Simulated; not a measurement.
## ZrO2 (Cubic zirconia, Fm-3m) under biaxial strain in the (111) plane

Wanted: the shifts of the zone-centre modes of ZrO2 (Cubic zirconia, Fm-3m) with strain.

Main program and level: unnamed code; DFT LDA, scalar-relativistic, plane waves, PAW; PAW set soft_1.

The database entry behind the starting cell differs from later determinations by our own check (about 0.5 % short), so it need not match the best structure at ambient conditions.

### Step 1. The structure

It takes space group Fm-3m (No. 225, cubic). Conventional cell: a = 5.070 Å, b = 5.070 Å, c = 5.070 Å, α = 90.00°, β = 90.00°, γ = 90.00°. O has 4 Zr at 2.20 Å nearest. Nearest to Zr lie 8 O at 2.20 Å. Farther neighbours and most contacts between anions are not listed.

### Step 2. Relaxation

The cell and atoms are relaxed, since residual forces and stress would shift the frequencies.

File input.yaml:

```yaml
crystal:
  lattice:
    - [0.0, 2.535, 2.535]
    - [2.535, 0.0, 2.535]
    - [2.535, 2.535, 0.0]
  atoms:
    - { symbol: O, position: [0.25, 0.25, 0.25] }
    - { symbol: O, position: [0.75, 0.75, 0.75] }
    - { symbol: Zr, position: [0.0, 0.0, 0.0] }
kpoints:
  mp_grid: { grid: [8, 8, 8] }
hamiltonian:
  xc: lda
  pseudopotentials: { kind: paw, paw: { folder: soft_1 }, xc_functional: pbe }
scf:
  occupations: { method: gaussian, width: 0.02 }
output:
  forces: true
  stress: true
  eigenvalues: true
relax:
  adjacent_minimum: "off"
  f_tol: 0.005
  max_steps: 80
  cell: { stress_tol: 0.05 }
```

The run is started by

```
$ dft run input.yaml --threads 4 --pin off --max-ram 10240MiB --backend cpu --events-out ev --progress --plain --runs-dir out
```

Numbers of over 12 decimals in the logs are rounded to 6 here.

Output:

```text
Engine: dft, x86_64-unknown-linux-gnu
Pseudopotentials: kind: paw
Pseudopotential: O, paw, valence charge 6, recommended cutoff 420 eV (normal), soft_1/O.paw
Pseudopotential: Zr, paw, valence charge 12, recommended cutoff 420 eV (normal), soft_1/Zr.paw
Functional definition: SPW92
  exchange = slater_x
  correlation = pw_c
Crystal: 3 atoms, lattice volume = 32.581 Å³
Basis set: ecut = 420 eV, 609 PW (Γ)
Bands: 16, of which v1, the nominal top of the filled ones, is band 12 counted from 1 (11 counted from 0)
Symmetry: 48 space group operations
Space group: Fm-3m (ITA 225), of the structure as read, at distance tolerance 3.2e-5 Å
k-points: 29 of 512
Non-local potential: O, projectors of the file, l = 0: 2, l = 1: 2, l = 2: 1
Non-local potential: Zr, projectors of the file, l = 0: 3, l = 1: 2, l = 2: 2, l = 3: 1
PAW form: soft (Blöchl's): semilocal exchange-correlation on the pseudo side does not see the compensation charge
PAW frozen core: O, regenerated for the run's functional, and the local potential with it (the file was generated under x = pbe(κ = 0.804, μ = 0.219515), c = pbe(β = 0.066725))
PAW frozen core: Zr, regenerated for the run's functional, and the local potential with it (the file was generated under x = pbe(κ = 0.804, μ = 0.219515), c = pbe(β = 0.066725))
PAW one-centre angular grid: O, 110 points (default); XC on 64 Gauss nodes
PAW one-centre angular grid: Zr, 590 points (default); XC on 64 Gauss nodes
Initial density: superposition of atomic densities (chi_scale 0.1, normalization cell, long waves kept (reshape's long-wave potential 0.00 eV rms))
Initial wavefunctions: pseudopotential atomic-orbital guess
Functional: x = slater, c = lda
SCF iter   1: F=—  HF=-5193.707898 eV  |F-HF|=—  |Δ(HF+E_count)|=         —  Δρ=5.36e-2  dr2=8.55e-1  ethr=3.10e-3  ⟨swp⟩=6.0  Hψ=2263  notcnv=0
preconditioner: auto → none  [insulator: Δε(μ)=3.636 eV  Ē_g=17.399 eV  σ=0.020 eV  W_gap=1.00  n_scr=14 (ndim 8)  ℏωp=30.5 eV  f_vac=0.000  D(μ)=0.00/eV (n_scr^D=0)  ε∞_Penn≈4.1]
SCF iter   2: F=—  HF=-5193.558566 eV  |F-HF|=—  |Δ(HF+E_count)|=   1.49e-1  Δρ=2.35e-2  dr2=1.11e-1  ethr=3.10e-3  ⟨swp⟩=2.2  Hψ=846  notcnv=0
SCF iter   3: F=—  HF=-5193.561492 eV  |F-HF|=—  |Δ(HF+E_count)|=   2.93e-3  Δρ=4.75e-3  dr2=7.11e-3  ethr=4.64e-4  ⟨swp⟩=2.0  Hψ=580  notcnv=0
SCF iter   4: F=—  HF=-5193.561435 eV  |F-HF|=—  |Δ(HF+E_count)|=   5.72e-5  Δρ=5.26e-4  dr2=3.10e-5  ethr=2.96e-5  ⟨swp⟩=2.0  Hψ=738  notcnv=0
SCF iter   5: F=—  HF=-5193.561464 eV  |F-HF|=—  |Δ(HF+E_count)|=   2.93e-5  Δρ=1.22e-4  dr2=1.28e-6  ethr=1.29e-7  ⟨swp⟩=2.4  Hψ=737  notcnv=0
SCF iter   6: F=-5193.561464 eV  HF=-5193.561464 eV  |F-HF|=1.84e-8  |Δ(HF+E_count)|=   3.75e-7  Δρ=1.01e-5  dr2=2.42e-8  ethr=4.17e-10  ⟨swp⟩=6.0  Hψ=2264  notcnv=0
SCF 1 converged in 6 iterations: F = -5193.561464 eV  dr2 = 2.42e-8
  greatest PAW one-centre occupation: 0.994 electrons in one spin orbital (limit 2), on the Zr atom at site 2 (counted from 0), in its partial waves of l = 0
relax step   1: F+E_penalty+E_count = -5193.56146431 eV  Δ(F+E_penalty+E_count) = +0.000e0 eV  max|allowed force component| = 4.337e-18 eV/Å  Δτ_max = 0.0000 Å  P = -6.628 GPa  Ω = 32.581 Å³  (6 SCF iters, dr2 threshold 1.00e-7 eV, accepted)
Crystal: 3 atoms, lattice volume = 31.612 Å³
Initial density: handed on by an earlier stage of this run
Initial wavefunctions: those handed on with the density
iter 1 solved again at ethr=2.95e-5 eV; its pass at ethr=3.10e-3 eV (dr2=7.08e-3 eV) is discarded
SCF iter   1: F=—  HF=-5193.584153 eV  |F-HF|=—  |Δ(HF+E_count)|=         —  Δρ=5.54e-3  dr2=7.55e-3  ethr=2.95e-5  ⟨swp⟩=1.0  Hψ=2967  notcnv=0
preconditioner: auto → none  [insulator: Δε(μ)=3.409 eV  Ē_g=17.456 eV  σ=0.020 eV  W_gap=1.00  n_scr=14 (ndim 8)  ℏωp=31.0 eV  f_vac=0.015  D(μ)=0.00/eV (n_scr^D=0)  ε∞_Penn≈4.1]
SCF iter   2: F=—  HF=-5193.582636 eV  |F-HF|=—  |Δ(HF+E_count)|=   1.52e-3  Δρ=3.17e-3  dr2=2.77e-3  ethr=2.95e-5  ⟨swp⟩=2.0  Hψ=811  notcnv=0
SCF iter   3: F=—  HF=-5193.581955 eV  |F-HF|=—  |Δ(HF+E_count)|=   6.81e-4  Δρ=7.44e-4  dr2=1.65e-4  ethr=1.15e-5  ⟨swp⟩=2.0  Hψ=765  notcnv=0
SCF iter   4: F=—  HF=-5193.581925 eV  |F-HF|=—  |Δ(HF+E_count)|=   2.97e-5  Δρ=1.91e-4  dr2=8.62e-6  ethr=6.87e-7  ⟨swp⟩=2.3  Hψ=719  notcnv=0
SCF iter   5: F=-5193.581925 eV  HF=-5193.581925 eV  |F-HF|=1.79e-8  |Δ(HF+E_count)|=   4.12e-7  Δρ=1.92e-5  dr2=5.70e-8  ethr=1.25e-9  ⟨swp⟩=3.5  Hψ=1989  notcnv=0
the search or the solves at the SCF's close seem to have found levels that the self-consistency loop had missed (the run counts 1). By its estimate they hold under 1e-12 electrons; where the run keeps them, the occupations were computed again with them
SCF 2 converged in 5 iterations: F = -5193.581925 eV  dr2 = 5.70e-8
relax step   2: F+E_penalty+E_count = -5193.58192533 eV  Δ(F+E_penalty+E_count) = -2.046e-2 eV  max|allowed force component| = 3.373e-18 eV/Å  Δτ_max = 0.0000 Å  P = +1.365 GPa  Ω = 31.612 Å³  energy of the carried Pulay correction = +3.936e-3 eV  (5 SCF iters, dr2 threshold 3.00e-7 eV, accepted)
Crystal: 3 atoms, lattice volume = 31.773 Å³
iter 1 solved again at ethr=1.16e-6 eV; its pass at ethr=3.10e-3 eV (dr2=2.77e-4 eV) is discarded
SCF iter   1: F=—  HF=-5193.581987 eV  |F-HF|=—  |Δ(HF+E_count)|=         —  Δρ=9.61e-4  dr2=2.26e-4  ethr=1.16e-6  ⟨swp⟩=2.0  Hψ=2617  notcnv=0
preconditioner: auto → none  [insulator: Δε(μ)=3.340 eV  Ē_g=17.397 eV  σ=0.020 eV  W_gap=1.00  n_scr=14 (ndim 8)  ℏωp=30.9 eV  f_vac=0.018  D(μ)=0.00/eV (n_scr^D=0)  ε∞_Penn≈4.2]
SCF iter   2: F=—  HF=-5193.581942 eV  |F-HF|=—  |Δ(HF+E_count)|=   4.57e-5  Δρ=5.51e-4  dr2=8.43e-5  ethr=9.43e-7  ⟨swp⟩=2.0  Hψ=695  notcnv=0
SCF iter   3: F=—  HF=-5193.581921 eV  |F-HF|=—  |Δ(HF+E_count)|=   2.09e-5  Δρ=1.25e-4  dr2=4.76e-6  ethr=3.51e-7  ⟨swp⟩=2.0  Hψ=649  notcnv=0
SCF iter   4: F=-5193.581920 eV  HF=-5193.581920 eV  |F-HF|=2.77e-8  |Δ(HF+E_count)|=   1.02e-6  Δρ=3.03e-5  dr2=2.17e-7  ethr=1.25e-9  ⟨swp⟩=3.2  Hψ=1931  notcnv=0
the search or the solves at the SCF's close seem to have found levels that the self-consistency loop had missed (the run counts 1). By its estimate they hold under 1e-12 electrons; where the run keeps them, the occupations were computed again with them
SCF 3 converged in 4 iterations: F = -5193.581920 eV  dr2 = 2.17e-7
relax step   3: F+E_penalty+E_count = -5193.58191956 eV  Δ(F+E_penalty+E_count) = +5.768e-6 eV  max|allowed force component| = 6.843e-18 eV/Å  Δτ_max = 0.0000 Å  P = -0.051 GPa  Ω = 31.773 Å³  energy of the carried Pulay correction = +3.272e-3 eV  (4 SCF iters, dr2 threshold 3.00e-7 eV, accepted)
[...]
relax step   4: F+E_penalty+E_count = -5193.58194446 eV  Δ(F+E_penalty+E_count) = -2.490e-5 eV  max|allowed force component| = 7.999e-18 eV/Å  Δτ_max = 0.0000 Å  P = -0.001 GPa  Ω = 31.768 Å³  energy of the carried Pulay correction = +3.296e-3 eV  (4 SCF iters, dr2 threshold 6.47e-9 eV, accepted)
[...]
relax step   5: F+E_penalty+E_count = -5193.57927600 eV  Δ(F+E_penalty+E_count) = +2.668e-3 eV  max|allowed force component| = 1.542e-18 eV/Å  Δτ_max = 0.0000 Å  P = -0.161 GPa  Ω = 31.768 Å³  stress off target by 1.61e-1 GPa  SCF on the basis re-selected at this cell (its energy is not comparable with the rows above)  (6 SCF iters)
[...]
relax step   6: F+E_penalty+E_count = -5193.57935974 eV  Δ(F+E_penalty+E_count) = -8.374e-5 eV  max|allowed force component| = 5.975e-18 eV/Å  Δτ_max = 0.0000 Å  P = -0.002 GPa  Ω = 31.749 Å³  energy of the carried Pulay correction = +7.434e-5 eV  (4 SCF iters, dr2 threshold 6.49e-8 eV, accepted)
iter 1 solved again at ethr=3.01e-8 eV; its pass at ethr=3.10e-3 eV (dr2=7.22e-6 eV) is discarded
SCF iter   1: F=—  HF=-5193.579281 eV  |F-HF|=—  |Δ(HF+E_count)|=         —  Δρ=6.32e-6  dr2=3.85e-9  ethr=3.01e-8  ⟨swp⟩=3.3  Hψ=3886  notcnv=0
preconditioner: auto → none  [insulator: Δε(μ)=3.351 eV  Ē_g=17.406 eV  σ=0.020 eV  W_gap=1.00  n_scr=14 (ndim 8)  ℏωp=30.9 eV  f_vac=0.016  D(μ)=0.00/eV (n_scr^D=0)  ε∞_Penn≈4.2]
SCF iter   2: F=—  HF=-5193.579282 eV  |F-HF|=—  |Δ(HF+E_count)|=   1.54e-6  Δρ=2.83e-6  dr2=1.02e-9  ethr=1.60e-11  ⟨swp⟩=2.2  Hψ=816  notcnv=0
SCF iter   3: F=—  HF=-5193.579282 eV  |F-HF|=—  |Δ(HF+E_count)|=  9.09e-11  Δρ=1.78e-6  dr2=7.54e-10  ethr=4.25e-12  ⟨swp⟩=2.0  Hψ=687  notcnv=0
SCF iter   4: F=-5193.579282 eV  HF=-5193.579282 eV  |F-HF|=9.09e-13  |Δ(HF+E_count)|=  1.94e-10  Δρ=1.52e-7  dr2=4.80e-12  ethr=1.00e-12  ⟨swp⟩=4.6  Hψ=2287  notcnv=0
SCF 7 converged in 4 iterations: F = -5193.579282 eV  dr2 = 4.80e-12
relax step   7: F+E_penalty+E_count = -5193.57928237 eV  Δ(F+E_penalty+E_count) = +7.738e-5 eV  max|allowed force component| = 8.866e-18 eV/Å  Δτ_max = 0.0000 Å  P = -0.004 GPa  Ω = 31.749 Å³  stress off target by 3.86e-3 GPa  SCF on the basis re-selected at this cell (its energy is not comparable with the rows above)  (4 SCF iters)
basis re-selected at this cell: Δ(F+E_penalty+E_count) = +7.738e-5 eV, ΔP = -0.002 GPa vs the last step (what re-selecting the basis moved, of the pressure what is left beyond the Pulay correction that the steps carried, after the strain that the cell walked since its last selection, with what the two solves' SCF thresholds leave and, on support functions, any second-order correction that the steps lacked; it is no m [...]
SCF converged after 4 iterations
Free energy (F): -5193.579282 eV
Harris-Foulkes:  -5193.579282 eV  (|F-HF|=9.09e-13)
Internal energy: -5193.579282 eV  (E = F + TS)
E sigma→0 (E₀):  -5193.579282 eV
Fermi energy:    14.034376 eV
--- Per-component energies (eV) ---
  E_band       = -54.017337
  E_kinetic    = 656.380944
  E_local      = -1086.288637  (includes V_loc(G=0)·N_el)
  E_nonlocal   = 184.507491
  E_hartree    = 372.098857
  E_xc         = -297.195299
  E_vxc        = -367.193009  (∫ρ·V_xc dr)
  E_paw        = -3161.914063  (= ΣΔE_a)
  E_vpaw       = -185.623453  (= ΣTr[D̂ρ^β])
  E_aug_tail   = 0.001576  (compensation charges beyond the density's cutoff)
  E_ewald      = -1861.734395
  E_core_change = 0.564243  (= ΣΔE_core)
  E_smearing   = -0.000000  (= −TS)
  E_closure    = 0.000000  (closes the sum)
  Σ components = -5193.579282   (vs F -5193.579282, Δ=0.00e0)
--- Forces (eV/Å), atoms counted from 1 ---
  atom   1  O     -0.00000000     0.00000000    -0.00000000
  atom   2  O      0.00000000    -0.00000000     0.00000000
  atom   3  Zr    -0.00000000     0.00000000     0.00000000
  max |Σ_I F_I| component: 8.10e-18 eV/Å
--- Stress (GPa, compression-positive) ---
       -0.003860      -0.000000      -0.000000
       -0.000000      -0.003860      -0.000000
       -0.000000       0.000000      -0.003860
  P = ⅓ Tr σ = -0.0039 GPa (-0.039 kbar)
--- Band table (eV; the first three rows and the last of 29) ---
  k-point 0: bands = [... 8 lower, 6.8559, 11.8030, 11.8030, 11.8030, 15.7098, 15.7098, 19.0098, 22.2153]
  k-point 1: bands = [... 8 lower, 7.3149, 11.4274, 11.5001, 11.5001, 16.0287, 16.0287, 19.4762, 21.6399]
  k-point 2: bands = [... 8 lower, 8.3771, 10.6801, 10.9870, 10.9870, 16.4817, 16.4817, 19.3484, 21.4990]
  k-point 28: bands = [... 8 lower, 9.8958, 9.8958, 10.9221, 12.1445, 16.8666, 17.0417, 19.0002, 19.0002]
--- Relaxed structure (5 steps of the walk, 5 accepted, 2 SCFs on fresh bases) ---
  F+E_penalty+E_count = -5193.57928237 eV   max|allowed force component| = 8.866e-18 eV/Å   (the final SCF, on the basis selected at the relaxed cell)
  cell:  # Å, volume = 31.7490 Å³
    - [0, 2.513237, 2.513237]
    - [2.513237, 0, 2.513237]
    - [2.513237, 2.513237, 0]
  atoms:
    - { symbol: O, position: [0.250000, 0.250000, 0.250000] }
    - { symbol: O, position: [0.750000, 0.750000, 0.750000] }
    - { symbol: Zr, position: [0, 0, 0] }
```

Run time: 13 s. Hardware: 4 threads of Intel Xeon at 2.50GHz (Skylake/Cascade Lake), shared host; peak memory 0.32 GiB; 17 s of CPU time.

Relaxation path:

```tsv
step	energy less that of the first step (eV)	largest force component (eV/Å)	pressure (GPa)	volume (Å³)
1	0.0000	0.0000	-6.63	32.58
2	-0.0205	0.0000	1.36	31.61
3	-0.0205	0.0000	-0.05	31.77
4	-0.0205	0.0000	0.00	31.77
5*	-0.0178	0.0000	-0.16	31.77
6	-0.0179	0.0000	0.00	31.75
7*	-0.0178	0.0000	0.00	31.75
```

Relaxation steps marked * repeat the geometry before them on a plane-wave basis chosen anew for their cell, so energy and pressure can jump there.

Forces are held to the 48 operations that the run works with; a distortion that breaks them can't arise in this run.

```tsv
conventional cell, symmetrised	before	after	change
a (Å)	5.070	5.026	-0.9 %
b (Å)	5.070	5.026	-0.9 %
c (Å)	5.070	5.026	-0.9 %
volume (Å³/atom)	10.86	10.58	-2.6 %
```

The relaxed structure:

```xyz
3
Lattice="0.0000 2.5132 2.5132 2.5132 0.0000 2.5132 2.5132 2.5132 0.0000" Properties=species:S:1:pos:R:3 pbc="T T T"
O     1.2566    1.2566    1.2566
O     3.7699    3.7699    3.7699
Zr    0.0000    0.0000    0.0000
```

Numbers from this step:

```yaml
pressure: -0.003860 GPa
gap_on_the_k_mesh: 3.351 eV
volume_per_atom: 10.58 Å³
```

In this step the volume went from 10.86 to 10.58 Å³/atom.

### Step 3. Tight relaxation

Phonons need small forces and stress, so the relaxation is finished with tight tolerances on 8×8×8 k points.

input.yaml, the sections that differ from step 2:

```yaml
crystal:
  lattice:
    - [0.0, 2.5132368733, 2.5132368733]
    - [2.5132368733, 0.0, 2.5132368733]
    - [2.5132368733, 2.5132368733, 0.0]
  atoms:
    - { symbol: O, position: [0.25, 0.25, 0.25] }
    - { symbol: O, position: [0.75, 0.75, 0.75] }
    - { symbol: Zr, position: [0.0, 0.0, 0.0] }
scf:
  occupations: { method: fixed }
relax:
  adjacent_minimum: "off"
  f_tol: 0.001
  max_steps: 60
  cell: { stress_tol: 0.01 }
# kpoints, hamiltonian, output: as in step 2
```

Output:

```text
[...]
Crystal: 3 atoms, lattice volume = 31.749 Å³
Basis set: ecut = 420 eV, 609 PW (Γ)
Bands: 16, of which v1, the nominal top of the filled ones, is band 12 counted from 1 (11 counted from 0)
Symmetry: 48 space group operations
[...]
k-points: 29 of 512
[...]
--- Relaxed structure (1 steps of the walk, 1 accepted, 1 SCFs on fresh bases) ---
[...]
cell:  # Å, volume = 31.7490 Å³
    - [0.0, 2.5132368733, 2.5132368733]
    - [2.5132368733, 0.0, 2.5132368733]
    - [2.5132368733, 2.5132368733, 0.0]
  atoms:
    - { symbol: O, position: [0.25, 0.25, 0.25] }
    - { symbol: O, position: [0.75, 0.75, 0.75] }
    - { symbol: Zr, position: [0.0, 0.0, 0.0] }
[key lines of the parts left out:]
SCF converged after 5 iterations
Free energy (F): -5193.579282 eV
Fermi energy:    12.358905 eV
P = ⅓ Tr σ = -0.0039 GPa (-0.039 kbar)
```

Wall time 4.2 s (4 threads); peak memory 0.31 GiB; 5.6 s of CPU time.

Little changed from the start: no atom moved by 0.005 Å and no cell edge by 0.1 %.

Numbers from this step:

| Item | Value |
| --- | --- |
| pressure | -0.003865 GPa |

The forces vanish by symmetry and the pressure is -0.004 GPa, within the tolerances set. The cell now holds 10.58 Å³/atom.

(Continued in part 2 of 3.)

[Logs are printed without paths, hosts, clocks, repeated set-up lines and the standing remarks that a program may print on its own settings, such as how far it seeks lower states.]

[Hosts, paths, dates, database ids (printed as entryN), source tags and the programs' standing remarks are cut or masked in the printed files.]
